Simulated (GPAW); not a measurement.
# Cost against accuracy in the optics of BN

Aim: to see which settings the spectrum of BN depends on, and what each costs. The cell comes from an older database entry, whose edges can differ from later determinations, mostly by under a per cent.

Main program and level: GPAW 26.7.0; DFT, LDA, plane-wave PAW (GPAW data sets), scalar-relativistic, RPA, optical limit.

This is a report of a sequence of runs, with most program output left out.

The database entry behind the starting cell has ideal inner coordinates that were not refined, so it need not match the best structure at ambient conditions.

## Step 1: The structure

The structure is hexagonal, space group P6_3mc (No. 186). The conventional cell has a = 2.536 Å, b = 2.536 Å, c = 4.199 Å, α = 90.00°, β = 90.00°, γ = 120.00°. N has 4 B at 1.56 to 1.57 Å nearest. Nearest to B lie 4 N at 1.56 to 1.57 Å. Farther neighbours and most contacts between anions are not listed.

## Step 2: Ground state

The self-consistent density comes first; it also tells whether there is a gap, which decides the occupations and the need for a Drude term.

This step: DFT, LDA, plane-wave PAW (GPAW data sets), scalar-relativistic, ground state (GPAW 26.7.0).

gs.py reads:

```python
from ase import Atoms
from ase.dft.bandgap import bandgap
from gpaw import GPAW, PW, FermiDirac

atoms = Atoms(['N', 'N', 'B', 'B'],
              cell=[[2.536000000002, 0.000000000000, 0.000000000000],
                    [-1.268000000001, 2.196240423999, 0.000000000000],
                    [0.000000000000, 0.000000000000, 4.199000000000]],
              scaled_positions=[[0.333333333333, 0.666666666667, 0.875000000000],
                                [0.666666666667, 0.333333333333, 0.375000000000],
                                [0.333333333333, 0.666666666667, 0.500000000000],
                                [0.666666666667, 0.333333333333, 0.000000000000]],
              pbc=[True, True, True])
atoms.calc = GPAW(mode=PW(400), xc='LDA', kpts={'size': (12, 12, 5), 'gamma': True},
                  occupations=FermiDirac(0.05), maxiter=150, txt='gs.txt')
print('energy (eV)', atoms.get_potential_energy())
print('Fermi level (eV)', atoms.calc.get_fermi_level())
print('valence electrons', atoms.calc.get_number_of_electrons())
print('gap (eV)', bandgap(atoms.calc, output=None)[0])
print('direct gap (eV)', bandgap(atoms.calc, direct=True, output=None)[0])
atoms.calc.write('gs.gpw')
```

The run is started by

```
$ OMP_NUM_THREADS=1 python gs.py
```

Run time: 7.1 s. Hardware: 1 thread of Arm Neoverse V2, shared host; peak memory 0.13 GiB.

Read-outs, printed or worked out from the files:

```
energy                 : -34.53 eV
Fermi energy           : 13.17 eV
gap on the k-mesh      : 4.529 eV
direct gap on the mesh : 7.809 eV
electrons              : 16
```

There is a gap, 4.53 eV on this mesh (points off the mesh can give less), so no carriers' term is needed.

## Step 3: Bands for the response

At the fixed density, many empty bands are solved on the mesh of the response, since the spectrum sums over them.

This step: DFT, LDA, plane-wave PAW (GPAW data sets), scalar-relativistic, bands at fixed density (GPAW 26.7.0).

nscf.py reads:

```python
from ase.dft.bandgap import bandgap
from gpaw import GPAW, FermiDirac

calc = GPAW('gs.gpw').fixed_density(kpts={'size': (18, 18, 12), 'gamma': True}, nbands=29, convergence={'bands': 23},
                                    occupations=FermiDirac(0.001), txt='nscf.txt')
print('gap (eV)', bandgap(calc, output=None)[0])
print('direct gap (eV)', bandgap(calc, direct=True, output=None)[0])
print('top band over the Fermi level (eV)', min(calc.get_eigenvalues(kpt=k)[22] for k in range(len(calc.get_ibz_k_points()))) - calc.get_fermi_level())
calc.write('full.gpw', mode='all')
```

The run is started by

```
$ OMP_NUM_THREADS=1 python nscf.py
```

Wall time 59 s (1 thread); peak memory 0.25 GiB.

Numbers from this step:

- direct gap on the mesh: 7.828 eV

## Step 4: Dielectric function, RPA

Transitions between filled and empty bands, summed over the zone, give the optical response, so mesh, band count and broadening shape it.

The induced potential is part of this response.

This step: DFT, LDA, plane-wave PAW (GPAW data sets), scalar-relativistic, RPA, optical limit (GPAW 26.7.0).

df.py reads:

```python
from gpaw.response.df import DielectricFunction

df = DielectricFunction('full.gpw', frequencies={'type': 'nonlinear', 'domega0': 0.03, 'omega2': 8},
                        ecut=50,
                        eta=0.1,
                        nbands=23,
                        txt='df.txt')
for direction in ['x', 'z']:
    df.get_dielectric_function(xc='RPA', direction=direction, filename=f'df_{direction}.csv')
```

The run is started by

```
$ OMP_NUM_THREADS=1 python df.py
```

Run time: 8.6 s. Hardware: 1 thread; peak memory 0.22 GiB.

Numbers from this step:

- electronic dielectric constant ε∞, mean over x, y and z (by symmetry where fewer were run): 4.723
- main peak of Im epsilon, first axis: 10.82 eV

Values under the direct gap are tails of Lorentzian lines. Im ε against photon energy; read off at these points:

| photon energy (eV) | E ∥ x | E ∥ z |
| --- | --- | --- |
| 0.00 | 0 | 0 |
| 0.50 | 0.00239 | 0.00276 |
| 1.00 | 0.00484 | 0.00560 |
| 1.50 | 0.00741 | 0.00858 |
| 2.00 | 0.0101 | 0.0118 |
| 2.50 | 0.0131 | 0.0154 |
| 3.00 | 0.0165 | 0.0194 |
| 3.50 | 0.0203 | 0.0241 |
| 4.00 | 0.0248 | 0.0297 |
| 4.50 | 0.0302 | 0.0366 |
| 5.00 | 0.0369 | 0.0454 |
| 5.50 | 0.0453 | 0.0570 |
| 6.00 | 0.0564 | 0.0731 |
| 6.50 | 0.0718 | 0.0970 |
| 7.00 | 0.0947 | 0.137 |
| 7.50 | 0.135 | 0.221 |
| 8.00 | 0.283 | 0.697 |
| 8.50 | 0.741 | 2.42 |
| 9.00 | 1.45 | 4.28 |
| 9.50 | 3.11 | 7.75 |
| 10.00 | 7.39 | 11.1 |
| 10.50 | 13.6 | 14.3 |
| 10.81 | 15.0 | 11.6 |
| 11.00 | 12.7 | 11.5 |
| 11.50 | 12.2 | 8.87 |
| 12.00 | 11.5 | 7.90 |
| 12.50 | 7.96 | 7.01 |
| 13.00 | 7.10 | 7.59 |
| 13.50 | 8.61 | 8.59 |
| 13.60 | 8.78 | 8.08 |
| 14.00 | 6.88 | 7.08 |
| 14.50 | 6.29 | 5.66 |

The Im ε (E ∥ x) has its highest peak at 10.8 eV. 

## Step 5: Local-field cutoff, 15 eV

Local fields come from the short-wavelength part of the response; the cutoff sets how many plane waves describe it.

df.py reads:

```python
from gpaw.response.df import DielectricFunction

df = DielectricFunction('full.gpw', frequencies={'type': 'nonlinear', 'domega0': 0.03, 'omega2': 8},
                        ecut=15,
                        eta=0.1,
                        nbands=23,
                        txt='df.txt')
for direction in ['z']:
    df.get_dielectric_function(xc='RPA', direction=direction, filename=f'df_{direction}.csv')
```

The run is started by

```
$ OMP_NUM_THREADS=1 python df.py
```

Elapsed: 8.2 s, on 1 thread; peak memory 0.21 GiB.

Read-outs, printed or worked out from the files:

```
main peak of Im epsilon, E along z        : 10.48 eV
electronic dielectric constant ε∞ along z : 5.030
```

The local-field cutoff is low, so local fields may not be converged.

The runs together. The Im ε by photon energy; read off at these points:

| photon energy (eV) | base run | local-field cutoff, 15 eV |
| --- | --- | --- |
| 0.00 | 0 | 0 |
| 0.50 | 0.00276 | 0.00295 |
| 1.00 | 0.00560 | 0.00597 |
| 1.50 | 0.00858 | 0.00915 |
| 2.00 | 0.0118 | 0.0126 |
| 2.50 | 0.0154 | 0.0164 |
| 3.00 | 0.0194 | 0.0207 |
| 3.50 | 0.0241 | 0.0257 |
| 4.00 | 0.0297 | 0.0317 |
| 4.50 | 0.0366 | 0.0391 |
| 5.00 | 0.0454 | 0.0485 |
| 5.50 | 0.0570 | 0.0610 |
| 6.00 | 0.0731 | 0.0782 |
| 6.50 | 0.0970 | 0.104 |
| 7.00 | 0.137 | 0.146 |
| 7.50 | 0.221 | 0.236 |
| 8.00 | 0.697 | 0.747 |
| 8.50 | 2.42 | 2.52 |
| 9.00 | 4.28 | 4.49 |
| 9.50 | 7.75 | 8.15 |
| 9.89 | 11.8 | 13.3 |
| 10.00 | 11.1 | 12.6 |
| 10.50 | 14.3 | 16.1 |
| 11.00 | 11.5 | 12.4 |
| 11.50 | 8.87 | 9.30 |
| 12.00 | 7.90 | 8.45 |
| 12.50 | 7.01 | 7.63 |
| 13.00 | 7.59 | 8.36 |
| 13.25 | 8.81 | 9.58 |
| 13.50 | 8.59 | 9.10 |
| 14.00 | 7.08 | 7.29 |
| 14.50 | 5.66 | 5.51 |

ε∞ along z goes from 4.86 to 5.03 and the main peak along z stays at 10.5 eV, at about the same cost with the bands' step included (this step alone took 8.2 s, against 8.6 s). The two runs hold different numbers of directions, so their times don't compare closely.

## Step 6: Broadening, 0.5 eV

Only the lines' width or shape changes, not the transitions.

df.py reads:

```python
from gpaw.response.df import DielectricFunction

df = DielectricFunction('full.gpw', frequencies={'type': 'nonlinear', 'domega0': 0.03, 'omega2': 8},
                        ecut=50,
                        eta=0.5,
                        nbands=23,
                        txt='df.txt')
for direction in ['x']:
    df.get_dielectric_function(xc='RPA', direction=direction, filename=f'df_{direction}.csv')
```

The run is started by

```
$ OMP_NUM_THREADS=1 python df.py
```

It took 8.5 s on 1 thread; peak memory 0.22 GiB.

This step gave:

| Quantity | Value |
| --- | --- |
| electronic dielectric constant ε∞ along x | 4.651 |
| main peak of Im epsilon, first axis | 10.91 eV |

The runs together. The Im ε by photon energy; read off at these points:

| photon energy (eV) | base run | broadening, 0.5 eV |
| --- | --- | --- |
| 0.00 | 0 | 0 |
| 0.50 | 0.00239 | 0.0119 |
| 1.00 | 0.00484 | 0.0241 |
| 1.50 | 0.00741 | 0.0369 |
| 2.00 | 0.0101 | 0.0505 |
| 2.50 | 0.0131 | 0.0655 |
| 3.00 | 0.0165 | 0.0821 |
| 3.50 | 0.0203 | 0.101 |
| 4.00 | 0.0248 | 0.123 |
| 4.50 | 0.0302 | 0.150 |
| 5.00 | 0.0369 | 0.183 |
| 5.50 | 0.0453 | 0.224 |
| 6.00 | 0.0564 | 0.279 |
| 6.50 | 0.0718 | 0.353 |
| 7.00 | 0.0947 | 0.462 |
| 7.50 | 0.135 | 0.638 |
| 8.00 | 0.283 | 0.958 |
| 8.50 | 0.741 | 1.53 |
| 9.00 | 1.45 | 2.50 |
| 9.50 | 3.11 | 4.22 |
| 10.00 | 7.39 | 7.03 |
| 10.50 | 13.6 | 9.93 |
| 10.81 | 15.0 | 10.7 |
| 10.88 | 14.6 | 10.7 |
| 11.00 | 12.7 | 10.7 |
| 11.50 | 12.2 | 10.3 |
| 12.00 | 11.5 | 9.45 |
| 12.50 | 7.96 | 8.08 |
| 13.00 | 7.10 | 7.38 |
| 13.50 | 8.61 | 7.24 |
| 13.60 | 8.78 | 7.18 |
| 14.00 | 6.88 | 6.69 |
| 14.50 | 6.29 | 5.98 |

ε∞ along x hardly moves (4.657 to 4.651) and the main peak goes from 10.8 to 10.9 eV, at about the same cost with the bands' step included (this step alone took 8.5 s, against 8.6 s). The two runs hold different numbers of directions, so their times don't compare closely.

## Step 7: Scissors of 1 eV

A scissors shift moves all empty bands up rigidly, as a cheap stand-in for the quasiparticle correction.

Changes to df.py since step 6:

```diff
@@ -4,4 +4,5 @@
                         ecut=50,
-                        eta=0.5,
+                        eta=0.1,
                         nbands=23,
+                        eshift=1,
                         txt='df.txt')
```

The run is started by

```
$ OMP_NUM_THREADS=1 python df.py
```

Run time: 8.8 s. Hardware: 1 thread; peak memory 0.22 GiB.

Numbers from this step:

- electronic dielectric constant ε∞ along x: 4.395
- main peak of Im epsilon, first axis: 11.81 eV

The runs together. The Im ε by photon energy; read off at these points:

| photon energy (eV) | base run | scissors of 1 eV |
| --- | --- | --- |
| 0.00 | 0 | 0 |
| 0.50 | 0.00239 | 0.00187 |
| 1.00 | 0.00484 | 0.00378 |
| 1.50 | 0.00741 | 0.00576 |
| 2.00 | 0.0101 | 0.00786 |
| 2.50 | 0.0131 | 0.0101 |
| 3.00 | 0.0165 | 0.0126 |
| 3.50 | 0.0203 | 0.0154 |
| 4.00 | 0.0248 | 0.0185 |
| 4.50 | 0.0302 | 0.0222 |
| 5.00 | 0.0369 | 0.0265 |
| 5.50 | 0.0453 | 0.0318 |
| 6.00 | 0.0564 | 0.0383 |
| 6.50 | 0.0718 | 0.0466 |
| 7.00 | 0.0947 | 0.0577 |
| 7.50 | 0.135 | 0.0730 |
| 8.00 | 0.283 | 0.0958 |
| 8.50 | 0.741 | 0.136 |
| 9.00 | 1.45 | 0.284 |
| 9.50 | 3.11 | 0.743 |
| 10.00 | 7.39 | 1.46 |
| 10.50 | 13.6 | 3.12 |
| 10.81 | 15.0 | 5.21 |
| 11.00 | 12.7 | 7.39 |
| 11.50 | 12.2 | 13.7 |
| 11.79 | 11.8 | 15.0 |
| 12.00 | 11.5 | 12.7 |
| 12.50 | 7.96 | 12.2 |
| 13.00 | 7.10 | 11.6 |
| 13.50 | 8.61 | 7.96 |
| 13.60 | 8.78 | 7.76 |
| 14.00 | 6.88 | 7.10 |
| 14.50 | 6.29 | 8.63 |

ε∞ along x goes from 4.66 to 4.39 and the main peak goes from 10.8 to 11.8 eV, at about the same cost with the bands' step included (this step alone took 8.8 s, against 8.6 s). The two runs hold different numbers of directions, so their times don't compare closely.

## Step 8: Tetrahedron sum

Another way to do the sum over the zone.

Changes to df.py since step 7:

```diff
@@ -6,3 +6,3 @@
                         nbands=23,
-                        eshift=1,
+                        integrationmode='tetrahedron integration',
                         txt='df.txt')
```

The run is started by

```
$ OMP_NUM_THREADS=1 python df.py
```

Run time: 15 s. Hardware: 1 thread; peak memory 0.22 GiB.

Read-outs, printed or worked out from the files:

- electronic dielectric constant ε∞ along x: 4.617
- main peak of Im epsilon, first axis: 10.64 eV

The tetrahedron sum gives smoother curves; where it departs from the point sum, at least one of the two isn't converged on this mesh.

The runs together. Table of Im ε by photon energy; read off at these points:

| photon energy (eV) | base run | tetrahedron sum |
| --- | --- | --- |
| 0.00 | 0 | 0 |
| 0.50 | 0.00239 | 0.00234 |
| 1.00 | 0.00484 | 0.00473 |
| 1.50 | 0.00741 | 0.00723 |
| 2.00 | 0.0101 | 0.00990 |
| 2.50 | 0.0131 | 0.0128 |
| 3.00 | 0.0165 | 0.0161 |
| 3.50 | 0.0203 | 0.0198 |
| 4.00 | 0.0248 | 0.0242 |
| 4.50 | 0.0302 | 0.0294 |
| 5.00 | 0.0369 | 0.0358 |
| 5.50 | 0.0453 | 0.0439 |
| 6.00 | 0.0564 | 0.0545 |
| 6.50 | 0.0718 | 0.0690 |
| 7.00 | 0.0947 | 0.0905 |
| 7.50 | 0.135 | 0.127 |
| 8.00 | 0.283 | 0.246 |
| 8.50 | 0.741 | 0.645 |
| 9.00 | 1.45 | 1.32 |
| 9.50 | 3.11 | 2.83 |
| 10.00 | 7.39 | 7.18 |
| 10.50 | 13.6 | 13.6 |
| 10.66 | 13.8 | 14.6 |
| 10.81 | 15.0 | 13.5 |
| 11.00 | 12.7 | 12.1 |
| 11.50 | 12.2 | 12.0 |
| 12.00 | 11.5 | 10.6 |
| 12.50 | 7.96 | 8.46 |
| 13.00 | 7.10 | 7.40 |
| 13.50 | 8.61 | 7.90 |
| 13.60 | 8.78 | 7.84 |
| 14.00 | 6.88 | 7.32 |
| 14.50 | 6.29 | 6.48 |

ε∞ along x goes from 4.66 to 4.62 and the main peak goes from 10.8 to 10.6 eV, at about the same cost with the bands' step included (this step alone took 15 s, against 8.6 s). The two runs hold different numbers of directions, so their times don't compare closely.

## Step 9: Runs side by side

Missteps, static runs and runs along another axis are left out of this table.

Times include the step that made the bands; memory is that of the last step alone.

Times are for 1 thread of Arm Neoverse V2, shared host. The runs compared:

| no. | run | electronic dielectric constant ε∞ along x | main peak of Im epsilon, first axis (eV) | time | memory (GiB) |
| --- | --- | --- | --- | --- | --- |
| 1 | dielectric function, RPA | 4.657 | 10.82 | 68 s | 0.22 |
| 2 | broadening, 0.5 eV | 4.651 | 10.91 | 68 s | 0.22 |
| 3 | scissors of 1 eV | 4.395 | 11.81 | 68 s | 0.22 |
| 4 | tetrahedron sum | 4.617 | 10.64 | 74 s | 0.22 |

## Step 10: Summary of results

```yaml
electronic_dielectric_constant_eps_infinity_mean_over_x_y_and_z_by_symmetry_where_fewer_were_run_rpa: 4.72
main_peak_of_im_epsilon_first_axis: 10.8 eV
```

In words: ε∞ moves most in “scissors of 1 eV, E ∥ x” (-6 %) and “local-field cutoff, 15 eV, E ∥ z” (+4 %). It changes by under 1 % in “tetrahedron sum, E ∥ x” and “broadening, 0.5 eV, E ∥ x”. On the mesh the gap is 4.53 eV and the least direct gap 7.83 eV, so on this mesh the band edges lie at different points. Across the runs of step 9 the electronic dielectric constant ε∞ along x runs from 4.39 (scissors of 1 eV) to 4.66 (dielectric function, RPA). Excitons and phonon-assisted transitions are missing; LDA gaps are as a rule too small, which pulls the onset down and ε∞ up. The sum runs over mesh points, so small or evenly spaced maxima can still be ripples of the mesh.

[Machine, clock and banner lines and Python warnings are left out of the logs.]

[Logs are printed without paths, hosts, clocks, repeated set-up lines and the standing remarks that a program may print on its own settings, such as how far it seeks lower states.]

[Hosts, paths, dates, database ids (printed as entryN), source tags and the programs' standing remarks are cut or masked in the printed files.]
